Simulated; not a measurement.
# How many bands does the GW gap of H4C2SeSO2 (Pc) need?

Aim: see how the G0W0 gap of H4C2SeSO2 (Pc) on PBE moves with empty bands and screening cutoff, and what each rung costs.

Main program and level: unnamed code; G0W0 on PBE, plane waves, PAW; PAW set soft_1.

Report form: the programs' logs are mostly left out.

### 1. Starting point

It takes space group Pc (No. 7, monoclinic). The conventional cell has a = 5.620 Å, b = 5.429 Å, c = 8.799 Å, α = 90.00°, β = 117.82°, γ = 90.00°. Nearest to H lie 1 C at 1.09 Å. Nearest to C lie 2 H at 1.09 Å and 1 S at 1.80 Å and 1 Se at 1.98 Å. Nearest to C lie 2 H at 1.09 Å and 1 S at 1.79 Å and 1 Se at 1.99 Å. Farther neighbours and most contacts between anions are not listed.

Geometry: measured cell, ions relaxed with PBE. The runs that relaxed it are not among those shown.

### 2. 179 empty bands, screening to 48 eV

G0W0 replaces the xc potential by the self-energy, built once from these orbitals. Only a window of levels is corrected, while the sums run over the empty bands that the input names. This step takes PAW set soft_1 files.

input.yaml

```yaml
crystal:
  lattice:
    - [5.6201, 0.0, 0.0]
    - [0.0, 5.429, 0.0]
    - [-4.1064155037, 0.0, 7.782155437]
  atoms:
    - { symbol: H, position: [0.9903275064, 0.7473635647, 0.4660418871] }
    - { symbol: H, position: [0.9903275064, 0.2526364353, 0.9660418871] }
    - { symbol: H, position: [0.9526666536, 0.4949916995, 0.3188623577] }
    - { symbol: H, position: [0.9526666536, 0.5050083005, 0.8188623577] }
    - { symbol: H, position: [0.3242621606, 0.9254302466, -0.0008390993] }
    - { symbol: H, position: [0.3242621606, 0.0745697534, 0.4991609007] }
    - { symbol: H, position: [0.4578783155, 0.1133202744, 0.1941292844] }
    - { symbol: H, position: [0.4578783155, 0.8866797256, 0.6941292844] }
    - { symbol: C, position: [0.8719629278, 0.6686019466, 0.3380623345] }
    - { symbol: C, position: [0.8719629278, 0.3313980534, 0.8380623345] }
    - { symbol: C, position: [0.4713629967, 0.9401030733, 0.1349322238] }
    - { symbol: C, position: [0.4713629967, 0.0598969267, 0.6349322238] }
    - { symbol: Se, position: [0.4847737869, 0.6468803937, 0.274117174] }
    - { symbol: Se, position: [0.4847737869, 0.3531196063, 0.774117174] }
    - { symbol: S, position: [0.8080090367, 0.8871242417, 0.1698405285] }
    - { symbol: S, position: [0.8080090367, 0.1128757583, 0.6698405285] }
    - { symbol: O, position: [0.9794800703, 0.1049310127, 0.2322299963] }
    - { symbol: O, position: [0.9794800703, 0.8950689873, 0.7322299963] }
    - { symbol: O, position: [0.8018265455, 0.7599013105, 0.0217933131] }
    - { symbol: O, position: [0.8018265455, 0.2400986895, 0.5217933131] }
kpoints:
  mp_grid: { grid: [4, 4, 2] }
hamiltonian:
  xc: pbe
  pseudopotentials: { kind: paw, paw: { folder: soft_1 } }
scf:
  occupations: { method: fixed }
gw:
  n_empty_bands: 179
  ecut_chi: 48
  qp_bands: [v4, c4]
  qp_kpoints: band_edges
  screening: { model: contour_deformation }
```

Command:

```sh
> dft run input.yaml --threads 2 --pin off --max-ram 92160MiB --backend cuda --events-out ev --progress --plain --runs-dir out --devices 1 --max-vram 13GiB
```

The job ended after 31 s (1 × NVIDIA H100 80GB HBM3 (shared by 6 runs) with 2 threads of AMD EPYC 7R13 (Zen 3), shared host; peak memory 1.6 GiB; 44 s of CPU time).

This step gave:

```yaml
bands_summed: 225
rpa_eps_infinity_on_this_mesh_eigenvalues: 2.676, 2.823, 3.054
plane_waves_in_the_screening_matrix: 173
q_points_in_the_mesh: 32
g0w0_gap_on_the_mesh: 5.516 eV
k_of_the_valence_top: -0.5, -0.5, 0
k_of_the_conduction_bottom: -0.5, 0, 0
starting_gap_on_the_mesh: 2.989 eV
z_at_the_valence_top: 0.8096
z_at_the_conduction_bottom: 0.8240
least_direct_g0w0_gap_on_the_computed_points: 5.804 eV
```

The gap on the mesh goes from 2.99 eV to 5.52 eV, a correction of +2.53 eV. Between the two edge states, bare exchange in place of the xc potential would open the gap by 7.97 eV, and correlation takes back 5.44 eV.

### 3. 507 empty bands, screening to 96 eV

Bands and screening cutoff are moved together, since each hides the error of the other.

Edit input.yaml of step 2 so:

```diff
@@ -34,4 +34,4 @@
 gw:
-  n_empty_bands: 179
-  ecut_chi: 48
+  n_empty_bands: 507
+  ecut_chi: 96
   qp_bands: [v4, c4]
```

Run time: 69 s. Hardware: 1 × NVIDIA H100 80GB HBM3 (shared by 6 runs) with 2 threads; peak memory 2.8 GiB; 88 s of CPU time.

This step gave:

```
bands summed                                 : 553
RPA ε∞ on this mesh (eigenvalues)            : 2.646, 2.794, 3.023
plane waves in the screening matrix          : 513
q-points in the mesh                         : 32
G0W0 gap on the mesh                         : 5.633 eV
k of the valence top                         : -0.5, -0.5, 0
k of the conduction bottom                   : -0.5, 0, 0
starting gap on the mesh                     : 2.989 eV
Z at the valence top                         : 0.8031
Z at the conduction bottom                   : 0.8176
least direct G0W0 gap on the computed points : 5.905 eV
```

Against the run with 4×4×2 mesh, 179 empty bands, screening to 48 eV, PAW set soft_1 files, the gap moves by +0.12 eV.

### 4. 1091 empty bands, screening to 160 eV

Edit input.yaml of step 3 so:

```diff
@@ -34,4 +34,4 @@
 gw:
-  n_empty_bands: 507
-  ecut_chi: 96
+  n_empty_bands: 1091
+  ecut_chi: 160.0
   qp_bands: [v4, c4]
```

Elapsed: 3 min, on 1 × NVIDIA H100 80GB HBM3 (shared by 6 runs) with 2 threads; peak memory 6.3 GiB; 4.9 min of CPU time.

Numbers from this step:

```yaml
bands_summed: 1137
rpa_eps_infinity_on_this_mesh_eigenvalues: 2.633, 2.778, 3.005
plane_waves_in_the_screening_matrix: 1083
g0w0_gap_on_the_mesh: 5.679 eV
k_of_the_valence_top: -0.5, -0.5, 0
k_of_the_conduction_bottom: -0.5, 0, 0
starting_gap_on_the_mesh: 2.989 eV
least_direct_g0w0_gap_on_the_computed_points: 5.954 eV
```

Against the run with 4×4×2 mesh, 507 empty bands, screening to 96 eV, PAW set soft_1 files, the gap moves by +0.05 eV.

### 5. Changing the k mesh: 2×2×2 mesh, 507 empty bands, screening to 96 eV, PAW set soft_1 files

Only the mesh changes. It samples the long-range screening, which converges on its own terms. Bands and cutoff differ from the step before, so it is read against an earlier run that matches them.

Edit input.yaml of step 4 so:

```diff
@@ -27,3 +27,3 @@
 kpoints:
-  mp_grid: { grid: [4, 4, 2] }
+  mp_grid: { grid: [2, 2, 2] }
 hamiltonian:
@@ -34,4 +34,4 @@
 gw:
-  n_empty_bands: 1091
-  ecut_chi: 160.0
+  n_empty_bands: 507
+  ecut_chi: 96
   qp_bands: [v4, c4]
```

The job ended after 20 s (1 × NVIDIA H100 80GB HBM3 (shared by 6 runs) with 2 threads; peak memory 1.8 GiB; 23 s of CPU time).

Numbers from this step:

| Quantity | Value |
| --- | --- |
| bands summed | 553 |
| RPA ε∞ on this mesh (eigenvalues) | 2.659, 2.870, 3.158 |
| plane waves in the screening matrix | 513 |
| G0W0 gap on the mesh | 5.643 eV |
| k of the valence top | -0.5, -0.5, 0 |
| k of the conduction bottom | -0.5, 0, 0 |
| starting gap on the mesh | 2.986 eV |
| least direct G0W0 gap on the computed points | 5.915 eV |

Against the run with 4×4×2 mesh, 507 empty bands, screening to 96 eV, PAW set soft_1 files, the gap moves by +0.010 eV.

### 6. Changing the frequency model: 4×4×2 mesh, 1091 empty bands, screening to 160 eV, plasmon pole, PAW set soft_1 files

A plasmon pole stands in for the full frequency dependence of the screening; this run shows what that costs in accuracy. Bands and cutoff differ from the step before, so it is read against an earlier run that matches them.

Edit input.yaml of step 5 so:

```diff
@@ -27,3 +27,3 @@
 kpoints:
-  mp_grid: { grid: [2, 2, 2] }
+  mp_grid: { grid: [4, 4, 2] }
 hamiltonian:
@@ -34,6 +34,6 @@
 gw:
-  n_empty_bands: 507
-  ecut_chi: 96
+  n_empty_bands: 1091
+  ecut_chi: 160.0
   qp_bands: [v4, c4]
   qp_kpoints: band_edges
-  screening: { model: contour_deformation }
+  screening: { model: godby_needs }
```

It took 5.7 min on 1 × NVIDIA H100 80GB HBM3 (shared by 6 runs) with 2 threads; peak memory 8.9 GiB.

This step gave:

| Quantity | Value |
| --- | --- |
| bands summed | 1137 |
| plasmon-pole fit frequency | 23.11 eV |
| RPA ε∞ on this mesh (eigenvalues) | 2.633, 2.778, 3.005 |
| plane waves in the screening matrix | 1083 |
| G0W0 gap on the mesh | 5.749 eV |
| k of the valence top | -0.5, -0.5, 0 |
| k of the conduction bottom | -0.5, 0, 0 |
| starting gap on the mesh | 2.989 eV |
| least direct G0W0 gap on the computed points | 6.024 eV |

Against the run with 4×4×2 mesh, 1091 empty bands, screening to 160 eV, PAW set soft_1 files, the gap moves by +0.07 eV.

### 7. Changing the files and raising the bands: 4×4×2 mesh, 1617 empty bands, screening to 208 eV, hard PAW files

Other atomic data (hard PAW) test the pseudisation: the cutoff goes from 420 to 930 eV, with the same valence electrons. Bands and screening cutoff change too, so the step is no clean test of the files.

This step: G0W0 on PBE, plane waves, PAW.

Edit input.yaml of step 6 so:

```diff
@@ -30,3 +30,3 @@
   xc: pbe
-  pseudopotentials: { kind: paw, paw: { folder: soft_1 } }
+  pseudopotentials: { kind: paw, source: dft }
 scf:
@@ -34,6 +34,6 @@
 gw:
-  n_empty_bands: 1091
-  ecut_chi: 160.0
+  n_empty_bands: 1617
+  ecut_chi: 208.0
   qp_bands: [v4, c4]
   qp_kpoints: band_edges
-  screening: { model: godby_needs }
+  screening: { model: contour_deformation }
```

Run time: 8.5 min. Hardware: 1 × NVIDIA H100 80GB HBM3 (shared by 6 runs) with 2 threads; peak memory 18 GiB; 14 min of CPU time.

Numbers from this step:

* bands summed: 1663
* RPA ε∞ on this mesh (eigenvalues): 2.630, 2.775, 3.002
* plane waves in the screening matrix: 1641
* G0W0 gap on the mesh: 5.692 eV
* k of the valence top: -0.5, -0.5, 0
* k of the conduction bottom: -0.5, 0, 0
* starting gap on the mesh: 2.992 eV
* least direct G0W0 gap on the computed points: 5.965 eV

Against the run with 4×4×2 mesh, 1091 empty bands, screening to 160 eV, PAW set soft_1 files, the gap moves by +0.013 eV.

### 8. Convergence and cost

Times are wall times on 1 × NVIDIA H100 80GB HBM3 (shared by 6 runs) with 2 threads of AMD EPYC 7R13 (Zen 3), shared host, good to a factor of about two.

| mesh | files | frequency | bands summed | cutoff (eV) | start (eV) | G0W0 (eV) | time | host memory (GiB) |
| --- | --- | --- | --- | --- | --- | --- | --- | --- |
| 4×4×2 | PAW set soft_1 | contour deformation | 225 | 48 | 2.989 | 5.516 | 31 s | 1.6 |
| 4×4×2 | PAW set soft_1 | contour deformation | 553 | 96 | 2.989 | 5.633 | 69 s | 2.8 |
| 4×4×2 | PAW set soft_1 | contour deformation | 1137 | 160 | 2.989 | 5.679 | 3 min | 6.3 |
| 2×2×2 | PAW set soft_1 | contour deformation | 553 | 96 | 2.986 | 5.643 | 20 s | 1.8 |
| 4×4×2 | PAW set soft_1 | plasmon pole | 1137 | 160 | 2.989 | 5.749 | 5.7 min | 8.9 |
| 4×4×2 | hard PAW | contour deformation | 1663 | 208 | 2.992 | 5.692 | 8.5 min | 18 |

How the two edges are built up, in eV (the quasiparticle level is the starting level plus Σx plus Σc less Vxc):

| run | edge | start | Σx | Σc | Vxc | Z | QP |
| --- | --- | --- | --- | --- | --- | --- | --- |
| 225 bands | valence top | 2.91 | -18.12 | 2.35 | -14.74 | 0.81 | 1.88 |
| 225 bands | conduction bottom | 5.90 | -9.24 | -3.09 | -13.83 | 0.82 | 7.39 |
| 553 bands | valence top | 2.91 | -18.12 | 1.95 | -14.74 | 0.80 | 1.48 |
| 553 bands | conduction bottom | 5.90 | -9.24 | -3.37 | -13.83 | 0.82 | 7.11 |
| 1137 bands | valence top | 2.91 | -18.12 | 1.73 | -14.74 | 0.80 | 1.25 |
| 1137 bands | conduction bottom | 5.90 | -9.24 | -3.55 | -13.83 | 0.82 | 6.93 |

### 9. Summary of results

```json
{
 "225 bands, 48 eV": "5.516 eV",
 "553 bands, 96 eV": "5.633 eV",
 "1137 bands, 160 eV": "5.679 eV",
 "estimated limit in bands and cutoff": "5.72 eV",
 "mesh and start": "4×4×2, PBE"
}
```

**Reading.** A line in one over the bands through the two highest rungs gives 5.72 eV, +0.04 eV from the top rung; the pair below gives 5.71 eV, in fair agreement. The rungs stand 0.21 eV (225 bands), 0.09 eV (553 bands) and 0.04 eV (1137 bands) from it. From 225 to 1137 bands the gap moves by +0.16 eV while the time grows 5.8-fold. Σc changes by −0.63 eV at the valence top and −0.46 eV at the conduction bottom, so the levels themselves move more than the gap between them. On the 2×2×2 mesh in place of 4×4×2 the gap differs by +0.01 eV, of which −0.003 eV is already in the start. The plasmon-pole model gives +0.07 eV against contour deformation, 3 % of the correction, and saved no time in this program. With hard PAW files and 1663 bands the gap is 5.69 eV; the line for the PAW set soft_1 files gives 5.69 eV at that count, a difference of −0.001 eV that holds the line's own error too. The cheapest rung within 0.1 eV of this estimate is that with 553 bands (69 s). The many-body steps are scalar-relativistic: spin-orbit coupling is not in them.

[Paths, hosts, dates, memory and timing lines, banners, echoed tables and standing remarks are left out of the program output.]

[Logs are printed without paths, hosts, clocks, repeated set-up lines and the standing remarks that a program may print on its own settings, such as how far it seeks lower states.]

[Runs of the session that timed out or met a known fault of the program may be left out.]

[Cells called generated may have been cut or substituted from an entry of the Crystallography Open Database or the Materials Project.]

[Hosts, paths, dates, database ids (printed as entryN), source tags and the programs' standing remarks are cut or masked in the printed files.]
